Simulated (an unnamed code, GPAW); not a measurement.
## Polarisability and absorbance of two-dimensional HfZrBr2 (model structure)

A sheet has no bulk dielectric constant, so the results for HfZrBr2 (model structure) are given per area. The cell was made here by substitution or stacking, whether or not such a phase is known. The cell is first relaxed with the unnamed code.

Calculated with GPAW 26.7.0; DFT, RPBE, plane-wave PAW (GPAW data sets), scalar-relativistic, RPA, optical limit.

This is a report of a sequence of runs, with most program output left out.

### 1. Starting point

The cell holds 4 atoms: 1 Hf, 1 Zr and 2 Br. Cell: a = 3.454 Å, b = 3.454 Å, c = 36.483 Å, α = 90.0°, β = 90.0°, γ = 120.0°. The Zr of the upper face replaced by Hf in a single layer of ZrBr. Vacuum lies along c. The height across the vacuum is the one that the program set for its solve, not the one typed.

### 2. Relaxation

Spectra hang on bond lengths, so the cell is first brought to its minimum.

This step: DFT, RPBE, plane-wave PAW, default files, scalar-relativistic, relaxation (unnamed code).

The input, input.yaml:

```yaml
crystal:
  lattice:
    - [3.4543871521, 2.9e-09, 0.0]
    - [-1.7271935785, 2.9915870268, 0.0]
    - [0.0, 0.0, 22.34130055]
  atoms:
    - { symbol: Hf, position: [0.0, 0.0, 0.55520949] }
    - { symbol: Zr, position: [0.3333333333, 0.6666666667, 0.44479051] }
    - { symbol: Br, position: [0.0, 0.0, 0.35808121] }
    - { symbol: Br, position: [0.3333333333, 0.6666666667, 0.64191879] }
  periodic: [true, true, false]
kpoints:
  mp_grid: { grid: [8, 8, 1] }
scf:
  occupations: { method: fermi_dirac, width: 0.05 }
hamiltonian:
  xc: rpbe
output:
  forces: true
  stress: true
relax:
  f_tol: 0.02
  max_steps: 50
  cell: {}
```

On the command line:

```sh
$ dft run input.yaml --threads 1 --pin off --max-ram 4096MiB --backend cpu --events-out ev --progress --plain --runs-dir out
```

The job ended after 67 s (1 thread of Arm Neoverse V2, shared host; peak memory 0.54 GiB).

With the open boundary the program solves in a cell lengthened to 36.5 Å along the normal; volumes below are of that cell.

Relaxation path:

```
step  energy less that of the first step (eV)  largest force component (eV/Å)  volume (Å³)
   1                                   0.0000                          0.4229       377.01
   2                                   0.0352                          0.9954       380.02
   3                                  -0.0120                          0.0277       379.98
   4                                  -0.0121                          0.0103       381.13
   5                                  -0.0121                          0.0027       380.59
  6*                                  -0.0123                          0.0027       380.59
```

Relaxation steps marked * repeat the geometry before them on a plane-wave basis chosen anew for their cell, so energy and pressure can jump there. Relaxation step 2 was tried and not accepted.

The run keeps the 6 symmetry operations that it works with, so distortions that break them were not tested.

```
cell as run  before  after  change
      a (Å)   3.454  3.471  +0.5 %
      b (Å)   3.454  3.471  +0.5 %
```

The atoms that moved most (Å, along periodic axes as changes of fractional coordinates times the final cell, across vacuum about the mean position):

```
atom     dx     dy      dz  length
 Br4  0.000  0.000   0.021   0.021
 Hf1  0.000  0.000  -0.020   0.020
 Br3  0.000  0.000  -0.010   0.010
 Zr2  0.000  0.000   0.008   0.008
```

Final coordinates:

```cif
data_structure
_symmetry_space_group_name_H-M 'P 1'
_symmetry_Int_Tables_number 1
_cell_length_a 3.4707
_cell_length_b 3.4707
_cell_length_c 36.4826
_cell_angle_alpha 90.000
_cell_angle_beta 90.000
_cell_angle_gamma 120.000
_cell_volume 380.59
loop_
_atom_site_label
_atom_site_type_symbol
_atom_site_fract_x
_atom_site_fract_y
_atom_site_fract_z
_atom_site_occupancy
Hf1 Hf 0.00000 0.00000 0.33945 1
Zr2 Zr 0.33333 0.66667 0.27261 1
Br3 Br 0.00000 0.00000 0.21901 1
Br4 Br 0.33333 0.66667 0.39369 1
```

The relaxation ends with a largest force component of 0.0027 eV/Å.

### 3. Ground state

First the ground state: is it a metal or has it a gap?

This step: DFT, RPBE, plane-wave PAW (GPAW data sets), scalar-relativistic, ground state (GPAW 26.7.0).

The cell differs from the one that the last finished run ended in (c 36.483 → 22.341 Å).

The input, gs.py:

```python
from ase import Atoms
from ase.dft.bandgap import bandgap
from gpaw import GPAW, PW, FermiDirac

atoms = Atoms(['Hf', 'Zr', 'Br', 'Br'],
              cell=[[3.470738430634, 0.000000002893, 0.000000000000],
                    [-1.735369217823, 3.005747649374, 0.000000000000],
                    [0.000000000000, 0.000000000000, 22.341300550000]],
              scaled_positions=[[1.000000000000, 1.000000000000, 0.554058987500],
                                [0.333333333333, 0.666666666667, 0.444910981400],
                                [1.000000000000, 1.000000000000, 0.357379032000],
                                [0.333333333333, 0.666666666667, 0.642620968000]],
              pbc=[True, True, False])
atoms.calc = GPAW(mode=PW(450), xc='RPBE', kpts={'size': (7, 7, 1), 'gamma': True},
                  occupations=FermiDirac(0.05), maxiter=150, txt='gs.txt')
print('energy (eV)', atoms.get_potential_energy())
print('Fermi level (eV)', atoms.calc.get_fermi_level())
print('valence electrons', atoms.calc.get_number_of_electrons())
print('gap (eV)', bandgap(atoms.calc, output=None)[0])
print('direct gap (eV)', bandgap(atoms.calc, direct=True, output=None)[0])
atoms.calc.write('gs.gpw')
```

On the command line:

```sh
$ OMP_NUM_THREADS=1 python gs.py
```

This step gave:

| Property | Result |
| --- | --- |
| energy | -20.38 eV |
| Fermi energy | 0.9198 eV |
| electrons | 38 |

There are states at the Fermi level within the smearing, so the occupations stay smeared and the carriers get a Drude term.

### 4. Bands for the response

The response needs many more empty bands than the density does.

This step: DFT, RPBE, plane-wave PAW (GPAW data sets), scalar-relativistic, bands at fixed density (GPAW 26.7.0).

The input, nscf.py:

```python
from ase.dft.bandgap import bandgap
from gpaw import GPAW, FermiDirac

calc = GPAW('gs.gpw').fixed_density(kpts={'size': (30, 30, 1), 'gamma': True}, nbands=68, convergence={'bands': 62},
                                    occupations=FermiDirac(0.05), txt='nscf.txt')
print('gap (eV)', bandgap(calc, output=None)[0])
print('direct gap (eV)', bandgap(calc, direct=True, output=None)[0])
print('top band over the Fermi level (eV)', min(calc.get_eigenvalues(kpt=k)[61] for k in range(len(calc.get_ibz_k_points()))) - calc.get_fermi_level())
calc.write('full.gpw', mode='all')
```

On the command line:

```sh
$ OMP_NUM_THREADS=1 python nscf.py
```

### 5. Dielectric function, RPA

Transitions between filled and empty bands, summed over the zone, give the optical response, so mesh, band count and broadening shape it.

The induced potential is part of this response.

This step: DFT, RPBE, plane-wave PAW (GPAW data sets), scalar-relativistic, RPA, optical limit (GPAW 26.7.0).

The input, df.py:

```python
from gpaw.response.df import DielectricFunction

df = DielectricFunction('full.gpw', frequencies={'type': 'nonlinear', 'domega0': 0.03, 'omega2': 8},
                        ecut=30,
                        eta=0.1,
                        nbands=62,
                        truncation='2D',
                        rate=0.05,
                        txt='df.txt')
for direction in ['x', 'z']:
    df.get_polarizability(xc='RPA', direction=direction, filename=f'df_{direction}.csv')
```

On the command line:

```sh
$ OMP_NUM_THREADS=1 python df.py
```

This step gave:

| Property | Result |
| --- | --- |
| strongest absorbance peak | 4.372 eV |
| peak absorbance | 15.73 % |

The absorbance of the free sheet, E ∥ x has structure finer than the step of the table below, so its rows give means over 0.5 eV, whole bins alone (the curve runs from 0.305 to 16.2 eV). Peaks (eV: height): 1.84: 12.7, 4.38: 15.7, 6.39: 13.6, 7.10: 13.9, 8.45: 13.3, 10.52: 13.1.

Table of absorbance of the free sheet, E ∥ x by photon energy; means over each step:

```
photon energy (eV)  absorbance of the free sheet, E ∥ x (%)
               1.0                                     6.65
               1.5                                     8.69
               2.0                                     10.6
               2.5                                     6.49
               3.0                                     4.93
               3.5                                     6.48
               4.0                                     9.86
               4.5                                     13.5
               5.0                                     9.38
               5.5                                     10.3
               6.0                                     12.5
               6.5                                     12.8
               7.0                                     13.0
               7.5                                     12.5
               8.0                                     10.9
               8.5                                     12.5
               9.0                                     10.9
               9.5                                     10.3
              10.0                                     11.6
              10.5                                     12.7
              11.0                                     10.6
              11.5                                     10.1
              12.0                                     10.6
              12.5                                     11.0
              13.0                                     10.2
              13.5                                     9.86
              14.0                                     10.3
              14.5                                     9.37
              15.0                                     7.61
              15.5                                     7.91
```

The Im polarisability per area has structure finer than the step of the table below, so its rows give means over 0.5 eV, whole bins alone (the curve runs from 0.305 to 16.2 eV). Peaks (eV: height): E ∥ x 0.91: 13.2, 1.80: 12.6, 4.38: 6.75.

The Im polarisability per area by photon energy; means over each step:

```
photon energy (eV)  E ∥ x (Å)  E ∥ z (Å)
               1.0       11.3    0.00262
               1.5       9.93    0.00439
               2.0       9.58    0.00683
               2.5       4.42    0.00657
               3.0       2.73     0.0141
               3.5       3.11     0.0173
               4.0       4.31     0.0204
               4.5       5.54     0.0325
               5.0       3.27     0.0450
               5.5       3.30     0.0512
               6.0       3.77     0.0493
               6.5       3.58     0.0626
               7.0       3.37     0.0819
               7.5       3.02     0.0800
               8.0       2.41     0.0648
               8.5       2.66     0.0975
               9.0       2.15      0.151
               9.5       1.90      0.187
              10.0       2.07      0.249
              10.5       2.18      0.252
              11.0       1.70      0.259
              11.5       1.54      0.253
              12.0       1.56      0.237
              12.5       1.57      0.268
              13.0       1.38      0.290
              13.5       1.28      0.345
              14.0       1.29      0.428
              14.5       1.13      0.477
              15.0      0.866      0.577
              15.5      0.873      0.608
```

Table of Re polarisability per area by photon energy:

```
photon energy (eV)  E ∥ x (Å)  E ∥ z (Å)
               0.5      -3.69      0.595
               1.0       3.12      0.600
               1.5       4.91      0.604
               2.0      -2.30      0.607
               2.5      -1.34      0.612
               3.0      0.614      0.625
               3.5       2.31      0.626
               4.0       2.92      0.638
               4.5     -0.425      0.653
               5.0    -0.0858      0.665
               5.5      0.961      0.651
               6.0      0.659      0.673
               6.5     -0.307      0.682
               7.0     0.0211      0.692
               7.5     -0.768      0.684
               8.0     -0.450      0.730
               8.5     -0.735      0.777
               9.0     -0.796      0.799
               9.5     -0.613      0.797
              10.0     -0.497      0.787
              10.5     -0.720      0.769
              11.0     -0.895      0.738
              11.5     -0.714      0.772
              12.0     -0.761      0.776
              12.5     -0.798      0.813
              13.0     -0.935      0.866
              13.5     -0.848      0.930
              14.0     -0.831      0.909
              14.5      -1.10      0.963
              15.0     -0.937      0.918
              15.5     -0.898      0.941
              16.0     -0.937      0.945
```

### 6. Results

```
strongest absorbance peak : 4.37 eV
peak absorbance           : 15.7 %
```

At this level (RPBE, RPA) the HfZrBr2 sheet is metallic or nearly so and absorbs 7.9 % of green light at normal incidence. In the base run the highest peak of the absorbance, the carriers’ rise at the lowest energies apart, is 15.7 % of normally incident light, at 4.37 eV (E ∥ x, up to 16 eV). The carriers' damping of 0.05 eV is typed, not computed; it shapes the response at the lowest energies. The run has no spin polarisation; magnetic order or correlation, untested here, could change the spectrum. Spin-orbit coupling is left out although heavy atoms are present. The sum runs over mesh points, so small or evenly spaced maxima can still be ripples of the mesh. The curves end at 16 eV, about where the summed bands run out. GPAW gives the polarisability directly, with the Coulomb interaction cut off across the sheet. In this version of GPAW the matrix elements of the optical limit are incomplete, which can lower ε − 1 by up to a tenth where first-row anions or d states rule, and shift it by more in d metals. GPAW's carrier term has the form −ωp²/(ω + i·rate)², which damps like twice the rate and fails at low energy, so the curves leave the lowest energies out.

[Machine, clock and banner lines and Python warnings are left out of the logs.]

[Logs are printed without paths, hosts, clocks, repeated set-up lines and the standing remarks that a program may print on its own settings, such as how far it seeks lower states.]

[Hosts, paths, dates, database ids (printed as entryN), source tags and the programs' standing remarks are cut or masked in the printed files.]
